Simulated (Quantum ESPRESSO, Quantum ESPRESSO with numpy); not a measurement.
# What limits the mobility in BP

Wanted: Fröhlich constants, polaron energies and a first estimate of mobilities in BP.

Program: Quantum ESPRESSO 7.5. Level of theory: DFT LDA, scalar-relativistic, plane waves, GBRV ultrasoft pseudopotentials. Results are calculated unless marked as measured.

## 1. The structure

It takes space group F-43m (No. 216, cubic). Conventional cell: a = 4.538 Å, b = 4.538 Å, c = 4.538 Å, α = 90.00°, β = 90.00°, γ = 90.00°. Nearest to B lie 4 P at 1.97 Å. Nearest to P lie 4 B at 1.97 Å. Farther neighbours are not listed.

## 2. Ground state

The self-consistent density of the unstrained cell, on which its band runs build.

Contents of scf.in:

```
 &control
    calculation='scf',
    prefix='x',
    outdir='./tmp',
    pseudo_dir='./pseudo',
    tprnfor=.true.,
    tstress=.true.,
 /
 &system
    ibrav=0,
    nat=2,
    ntyp=2,
    ecutwfc=40.0,
    ecutrho=240.0,
    occupations='fixed',
    nbnd=6,
 /
 &electrons
    conv_thr=1.0d-12,
    mixing_beta=0.7,
    electron_maxstep=100,
 /
ATOMIC_SPECIES
 B      10.8100  B.upf
 P      30.9738  P.upf
CELL_PARAMETERS angstrom
     0.000000000    2.269000000    2.269000000
     2.269000000    0.000000000    2.269000000
     2.269000000    2.269000000    0.000000000
ATOMIC_POSITIONS crystal
 B      0.000000000   0.000000000   0.000000000
 P      0.250000000   0.250000000   0.250000000
K_POINTS automatic
 10 10 10 0 0 0
```

Started as:

```
$ OMP_NUM_THREADS=1 mpirun -n 4 pw.x -nk 4 -in scf.in > scf.out
```

The log of the run:

```text
Program PWSCF v.7.5

     This program is part of the open-source Quantum ESPRESSO suite
     for quantum simulation of materials; please cite
         "P. Giannozzi et al., J. Phys.:Condens. Matter 21 395502 (2009);
         "P. Giannozzi et al., J. Phys.:Condens. Matter 29 465901 (2017);
         "P. Giannozzi et al., J. Chem. Phys. 152 154105 (2020);
     in publications or presentations arising from this work. More details at

     Message from routine setup:
[...]
Total force =     0.000000     Total SCF correction =     0.000000

     Computing stress (Cartesian axis) and pressure

          total   stress  (Ry/bohr**3)                   (kbar)     P=      -49.32
[...]
-0.00000000  -0.00033527   0.00000000           -0.00      -49.32        0.00
  -0.00000000   0.00000000  -0.00033527           -0.00        0.00      -49.32

     Writing all to output data dir ./tmp/x.save/ :
     XML data file, charge density, pseudopotentials, collected wavefunctions

   JOB DONE.
[key lines of the parts left out:]
!    total energy              =     -22.00961529 Ry
convergence has been achieved in  15 iterations
```

Run time: 2.4 s. Hardware: 4 MPI ranks of Intel Xeon Platinum 8375C at 2.90GHz (Ice Lake), shared host; peak memory 0.08 GiB.

Numbers from this step:

```yaml
free_energy: -299.4561 eV
energy_per_atom: -149.7280 eV
volume_per_atom: 11.68 Å³
pressure: -4.932 GPa
gap_on_the_ground_state_mesh: 1.185 eV
```

At this level the gap is 1.19 eV on the k-mesh of the self-consistent run, which can miss the band edges.

## 3. Curvature at the band edges

Central differences along 13 directions give the curvature at each extremum. Two step lengths are used, which the caption names.

Contents of bands.in:

```
 &control
  verbosity = 'high'
    calculation='bands',
    prefix='x',
    outdir='./tmp',
    pseudo_dir='./pseudo',
 /
 &system
  nbnd = 12
    ibrav=0,
    nat=2,
    ntyp=2,
    ecutwfc=40.0,
    ecutrho=240.0,
    occupations='fixed',
 /
 &electrons
  diago_full_acc = .true.
  diago_thr_init = 1.0d-9
    conv_thr=1.0d-12,
    mixing_beta=0.7,
    electron_maxstep=100,
 /
ATOMIC_SPECIES
 B      10.8100  B.upf
 P      30.9738  P.upf
CELL_PARAMETERS angstrom
     0.000000000    2.269000000    2.269000000
     2.269000000    0.000000000    2.269000000
     2.269000000    2.269000000    0.000000000
ATOMIC_POSITIONS crystal
 B      0.000000000   0.000000000   0.000000000
 P      0.250000000   0.250000000   0.250000000
K_POINTS crystal
 106
   0.000000000  0.412558496  0.412558496 1
   0.000000000  0.427003399  0.427003399 1
   0.014444903  0.412558496  0.427003399 1
   0.014444903  0.427003399  0.412558496 1
   0.010214089  0.422772585  0.432986673 1
  -0.010214089  0.422772585  0.412558496 1
   0.010214089  0.432986673  0.422772585 1
  -0.010214089  0.412558496  0.422772585 1
      [... 98 more points cut here ...]
```

Started as:

```
$ OMP_NUM_THREADS=1 mpirun -n 4 pw.x -nk 4 -in bands.in > bands.out
```

The log of the run:

```text
[banner, memory and clock lines left out]
Program PWSCF v.7.5

     Atomic positions and unit cell read from directory:
     ./tmp/x.save/

     Message from routine setup:
     using ibrav=0 with symmetry is DISCOURAGED, use correct ibrav instead

     G-vector sticks info

     bravais-lattice index     =            0
     lattice parameter (alat)  =       6.0638  a.u.
     unit-cell volume          =     157.6631 (a.u.)^3
     number of atoms/cell      =            2
     number of atomic types    =            2
     number of electrons       =         8.00
[...]
23.6804  25.0003  27.1270  27.4485

          k = 0.5834 0.0204-0.0000 (   675 PWs)   bands (ev):

    -2.5531   1.7263   5.0613   5.0691  10.2221  11.1690  20.0538  20.0958
    23.5368  24.8166  26.9234  27.7184

          k = 0.5834-0.0000 0.0204 (   675 PWs)   bands (ev):

    -2.5531   1.7263   5.0613   5.0691  10.2221  11.1690  20.0538  20.0958
    23.5368  24.8166  26.9234  27.7184

     [... levels at further points cut ...]
          k = 0.0088-0.0088-0.0088 (   645 PWs)   bands (ev):

    -6.3838   8.9877   9.0082   9.0082  12.3946  12.3946  12.3991  16.3798
    20.2857  21.0445  21.0445  24.5334

     XML data file, pseudopotentials, collected wavefunctions
```

Run time: 4.4 s. Hardware: 4 MPI ranks; peak memory 0.09 GiB.

Numbers from this step:

```yaml
gap: 1.181 eV
least_direct_gap_at_the_extrema: 3.374 eV
```

Principal masses from central differences at 0.008 and 0.03 1/Å; none where several bands meet, where no mass tensor could be fitted or where the gap at the point is too small for a parabola; 0.04 and 0.08 1/Å away from Γ, extrapolated to zero step, since the plane-wave count jumps with k. Band extrema:

```
      band     point  k1      k2      k3  valleys in the zone  degeneracy  E - E_VBM (eV)  direct gap there (eV)  m1 (m_e)  m2 (m_e)  m3 (m_e)  DOS mass of one valley (m_e)  conductivity mass (m_e)  non-parabolicity (1/eV)
conduction  Γ-X 0.83   0  0.4126  0.4126                    6           1           1.181                  5.116     0.224     0.224      1.22                         0.395                    0.308                        -
   valence         Γ   0       0       0                    1           3               0                  3.374         -         -         -                             -                        -                        -
```

The refined gap is 1.181 eV, 4 meV under the value on the ground-state mesh, which misses an extremum. The valence top is threefold here, which spin–orbit coupling would split.

## 4. Deformation potentials

Levels of different cells share no zero. Differences between bands need none; single edges are taken against the potential at the nuclei.

This step: DFT LDA, scalar-relativistic, plane waves, GBRV ultrasoft pseudopotentials (Quantum ESPRESSO with numpy post-processing).

Numbers from this step:

```
bulk modulus                            : 156.6 GPa
conduction volume potential             : 3.45 eV, from the electrostatic potential at the nuclei
valence volume potential                : 2.231 eV, from the electrostatic potential at the nuclei
C11                                     : 333.6 GPa
C12                                     : 67.7 GPa
C44                                     : 183 GPa
shear deformation potential b           : -3.247 eV (Bir-Pikus, valence band at Γ)
shear deformation potential d           : -4.677 eV (Bir-Pikus, valence band at Γ)
Ξu of the Δ valleys                     : 12.85 eV, Herring-Vogt Xi_u of that conduction valley
effective acoustic potentials           : 8.78, 7.36 eV, electrons and holes, as the scattering model takes them: the volume part, with a shear part where a uniaxial potential or b and d were obtained; below cubic symmetry the r.m.s. over the strain directions that were run, each counted once
volume deformation potential of the gap : 1.218 eV, dE_gap/dlnV
pressure coefficient of the gap         : -7.8 meV/GPa
```

Central differences at +-0.01; hydro per unit volume strain; trig: xy = yz = xz; mean over a degenerate set; potential at the nuclei: smooth potential under a Gaussian of 0.2 Å, mean over atoms; neither reference gives absolute potentials. Deformation, by row:

```
strain        band     point  kx (Å⁻¹)  ky (Å⁻¹)  kz (Å⁻¹)  dE/d(strain), from the electrostatic potential at the nuclei (eV)  the same from the deepest semicore band (eV)  lowest branch less the mean (eV)  highest branch less the mean (eV)
 hydro  conduction  Γ-X 0.83     1.142         0         0                                                               3.45                                             -                                 -                                  -
 hydro     valence         Γ         0         0         0                                                              2.231                                             -                                 0                                  0
    zz  conduction  Γ-X 0.83     1.142         0         0                                                             -0.834                                             -                                 -                                  -
    zz  conduction  Γ-X 0.83         0         0     1.142                                                              12.02                                             -                                 -                                  -
    zz     valence         Γ         0         0         0                                                              2.231                                             -                            -6.494                              3.247
  trig  conduction  Γ-X 0.83     1.142         0         0                                                              0.214                                             -                                 -                                  -
  trig     valence         Γ         0         0         0                                                                  0                                             -                             -16.2                                8.1
```

One per cent more volume, by uniform scaling, moves the gap of 1.18 eV by +12 meV.

## 5. Linear response at Γ

Polar scattering is set by the two dielectric constants and the longitudinal optical modes, which linear response at the zone centre gives.

This step: DFT LDA, scalar-relativistic, plane waves, GBRV ultrasoft pseudopotentials (Quantum ESPRESSO 7.5).

Contents of ph.in:

```
phonons
 &inputph
    prefix='x',
    outdir='./tmp',
    fildyn='g.dyn',
    tr2_ph=1.0d-16,
    epsil=.true.,
 /
0.000000000 0.000000000 0.000000000
```

scf.in is that of step 2.

Started as:

```
$ OMP_NUM_THREADS=1 mpirun -n 4 ph.x -nk 4 -in ph.in > ph.out
```

The log of the run:

```text
[banner, memory and clock lines left out]
Program PHONON v.7.5

     ./tmp/x.save/

     IMPORTANT: XC functional enforced from input :
     Exchange-correlation= PZ
                           (   1   1   0   0   0   0   0)
     Any further DFT definition will be discarded
     Please, verify this is what you really want

     G-vector sticks info

     Reading collected, re-writing distributed wavefunctions in ./tmp/

     Number and degeneracy of irreps per q-point
       N         xq(1)         xq(2)         xq(3)   N irreps
[...]
freq (    1) =      -0.270866 [THz] =      -9.035102 [cm-1]
     freq (    2) =      -0.270866 [THz] =      -9.035102 [cm-1]
     freq (    3) =      -0.270866 [THz] =      -9.035102 [cm-1]
     freq (    4) =      23.866172 [THz] =     796.089817 [cm-1]
     freq (    5) =      23.866172 [THz] =     796.089817 [cm-1]
     freq (    6) =      23.866172 [THz] =     796.089817 [cm-1]
 **************************************************************************

     Mode symmetry, T_d (-43m)  point group:

     freq (   1-   3) =         -9.0  [cm-1]   --> T_2  G_15 P_4   I+R
     freq (   4-   6) =        796.1  [cm-1]   --> T_2  G_15 P_4   I+R
```

It took 11 s on 4 MPI ranks; peak memory 0.23 GiB.

This step gave:

```yaml
gamma_frequencies: -9.04, -9.04, -9.04, 796.1, 796.1, 796.1 cm⁻¹ (negative: imaginary), no sum rule, no LO-TO term
gamma_symmetry: T_2 G_15 P_4 I+R, T_2 G_15 P_4 I+R, T_2 G_15 P_4 I+R, T_2 G_15 P_4 I+R, T_2 G_15 P_4 I+R, T_2 G_15 P_4 I+R
```

ε∞:

```
9.29 0.00 0.00
0.00 9.29 0.00
0.00 0.00 9.29
```

Born charge (rows field, columns displacement), before the sum rule (e), principal values of the symmetric part by kind of site:

```
atom  atoms with these values      low   middle     high     mean
  B1                        1  -0.5381  -0.5381  -0.5381  -0.5381
  P2                        1   0.5228   0.5228   0.5228   0.5228
```

In full for B1:

```
-0.5381  0.0000  0.0000
 0.0000 -0.5381  0.0000
 0.0000  0.0000 -0.5381
```

Normalised displacements of the dynamical-matrix file; no sum rule. The modes at Γ (shares of kinetic energy by element, %) (negative means imaginary):

```
mode  frequency (cm⁻¹)          symmetry  B %  P %
   1              -9.0  T_2 G_15 P_4 I+R   26   74
   2              -9.0  T_2 G_15 P_4 I+R   26   74
   3              -9.0  T_2 G_15 P_4 I+R   26   74
   4             796.1  T_2 G_15 P_4 I+R   74   26
   5             796.1  T_2 G_15 P_4 I+R   74   26
   6             796.1  T_2 G_15 P_4 I+R   74   26
```

Displacements in mode 6 (796.1 cm⁻¹), the largest set to 1:
```
B1  -0.29  0.49  1.00
P2   0.10 -0.17 -0.35
```

The three lowest modes stand at up to 9 cm⁻¹ in size, where pure translations would give zero.

## 6. dynmat.x

The dynamical matrix is diagonalised with the sum rule, and the modes' dipoles give the ionic part of the static constant.

Contents of dynmat.in:

```
 &input
    fildyn='g.dyn',
    asr='simple',
    fileig='dynmat.eig',
    lperm=.true.,
 /
```

Started as:

```
$ dynmat.x -in dynmat.in > dynmat.out
```

The log of the run:

```text
[banner, memory and clock lines left out]
Program DYNMAT v.7.5

     Reading Dynamical Matrix from file g.dyn
     ...Force constants read
     ...epsilon and Z* read
     A direction for q was not specified:TO-LO splitting will be absent

     Polarizability (A^3 units)
     multiply by 0.265668 for Clausius-Mossotti correction
        15.416957    0.000000    0.000000
         0.000000   15.416957    0.000000
         0.000000    0.000000   15.416957

     IR activities are in (D/A)^2/amu units

# mode   [cm-1]    [THz]      IR
    1     -0.00   -0.0000    0.0000
    2     -0.00   -0.0000    0.0000
    3      0.00    0.0000    0.0000
    4    796.20   23.8694    0.8102
    5    796.20   23.8694    0.8102
    6    796.20   23.8694    0.8102

Electronic dielectric permittivity tensor (relative, adimensional)
[...]
... with zone-center polar mode contributions
[...]
-0.000000    9.408967    0.000000
        -0.000000    0.000000    9.408967
```

Elapsed: 0.56 s, on 1 thread; peak memory 0.23 GiB.

This step gave:

```yaml
frequencies: 0, 0, 0, 796.2, 796.2, 796.2 cm⁻¹
```

Unit eigenvectors of the mass-weighted matrix after the sum rule; no LO-TO term. The modes at Γ (shares of kinetic energy by element, %):

```
mode  frequency (cm⁻¹)          symmetry  B %  P %
   1               0.0  T_2 G_15 P_4 I+R   26   74
   2               0.0  T_2 G_15 P_4 I+R   26   74
   3               0.0  T_2 G_15 P_4 I+R   26   74
   4             796.2  T_2 G_15 P_4 I+R   74   26
   5             796.2  T_2 G_15 P_4 I+R   74   26
   6             796.2  T_2 G_15 P_4 I+R   74   26
```

Each mode apart, no LO-TO term. Lines of the infrared spectrum (strongest = 100):

```
position (cm⁻¹)  lines merged             label  IR intensity, relative
            796             3  T_2 G_15 P_4 I+R                     100
```

ε₀ (ions relaxed, fixed cell):

```
9.41 0.00 0.00
0.00 9.41 0.00
0.00 0.00 9.41
```

The highest mode in this list at Γ, 796.2 cm⁻¹, is mostly motion of B (74 % of the kinetic energy). The strongest infrared line lies at 796 cm⁻¹ (T_2 G_15 P_4 I+R).

## 7. Zone-centre modes with the field of longitudinal waves

Contents of dynmat.in:

```
 &input
    fildyn='g.dyn',
    asr='simple',
    fileig='dynmat.eig',
    q(1)=1.0,
    q(2)=0.0,
    q(3)=0.0,
 /
```

Started as:

```
$ dynmat.x -in dynmat.in > dynmat.out
```

The log of the run:

```text
[banner, memory and clock lines left out]
Program DYNMAT v.7.5

     Reading Dynamical Matrix from file g.dyn
     ...Force constants read
     ...epsilon and Z* read

     Polarizability (A^3 units)
     multiply by 0.265668 for Clausius-Mossotti correction
        15.416957    0.000000    0.000000
         0.000000   15.416957    0.000000
         0.000000    0.000000   15.416957

     IR activities are in (D/A)^2/amu units

# mode   [cm-1]    [THz]      IR
    1     -0.00   -0.0000    0.0000
    2      0.00    0.0000    0.0000
    3      0.00    0.0000    0.0000
    4    796.20   23.8694    0.8102
    5    796.20   23.8694    0.8102
    6    801.18   24.0188    0.8102
```

Elapsed: 0.56 s, on 1 thread; peak memory 0.23 GiB.

This step gave:

```
frequencies : 0, 0, 0, 796.2, 796.2, 801.2 cm⁻¹
```

[end of part 1 of 2]

[Launcher and loader lines and one remark on files are left out of these logs.]

[Logs are printed without paths, hosts, clocks, repeated set-up lines and the standing remarks that a program may print on its own settings, such as how far it seeks lower states.]

[Hosts, paths, dates, database ids (printed as entryN), source tags and the programs' standing remarks are cut or masked in the printed files.]
